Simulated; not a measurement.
# CaF2 (Fluorite, Fm-3m): energy less the reference against strain, fitted and tested on a withheld row

System: CaF2 (Fluorite, Fm-3m), 2 F and 1 Ca in the cell. From the study “CaF2 (Fluorite, Fm-3m) under uniaxial strain along [110]”.

Method: DFT LDA, scalar-relativistic, plane waves, PAW; PAW set soft_1. Settings shared by all rows: cutoff 420 eV, 8×8×8 k-mesh. The PAW files were made for PBE; the program adapts parts of them to the functional of the run, but their partial waves stay those of PBE, an approximation that was not tested in this session. Only the zone centre was solved, so an instability at another wavevector cannot show here.

Stress is positive in compression; energies are extrapolated to zero smearing, and E0 is that at rest; the edges not held and the atoms are relaxed in each cell.

The table, with one value held back:

```tsv
strain (%)	energy less the reference (meV/atom)
-4	7.411
-3	4.156
-2	1.861
-1	0.480
0	0.000
1	0.489
2	1.781
3	?
4	6.802
```

Q: Choose a law, fit it, and give the withheld energy less the reference (strain = 3 %).

**Law.** Counted from rest, the energy starts with the square of the strain, and a cubic term holds the first anharmonic part. In symbols, E = c2 x² + c3 x³, x in %, with energy less the reference in meV/atom.

**Fit.** Least squares on 7 rows gives c2 = 0.44526 and c3 = -0.0048195.

```tsv
strain (%)	computed	fit	computed − fit
-4	7.411	7.4326	-0.0216
-3	4.156	4.1375	0.0185
-2	1.861	1.8196	0.0414
-1	0.480	0.4501	0.0299
1	0.489	0.4404	0.0486
2	1.781	1.7425	0.0385
4	6.802	6.8157	-0.0137
```

The cubic term is negative, so stretching costs less than compression of the same size.

**Prediction.** At strain = 3 % the law predicts 3.8772 meV/atom. The computed value is 3.904 meV/atom, 0.0268 above the prediction. The row lies between fitted rows, so this is an interpolation. The miss is about equal to the rms residual of the fit, 0.0326.

Measured cost of this study's runs, whether or not they are used above (LDA, CaF2, 3 atoms, k-mesh 8×8×8, cutoff 420 eV), all on 4 threads of Intel Xeon at 2.50GHz (Skylake/Cascade Lake), shared host:

| run | runs | wall time |
| --- | --- | --- |
| cell relaxation | 10 | 3.1 to 19 s each |
| DFPT phonons | 9 | 21 to 33 s each |

[Logs are printed without paths, hosts, clocks, repeated set-up lines and the standing remarks that a program may print on its own settings, such as how far it seeks lower states.]

[Hosts, paths, dates, database ids (printed as entryN), source tags and the programs' standing remarks are cut or masked in the printed files.]
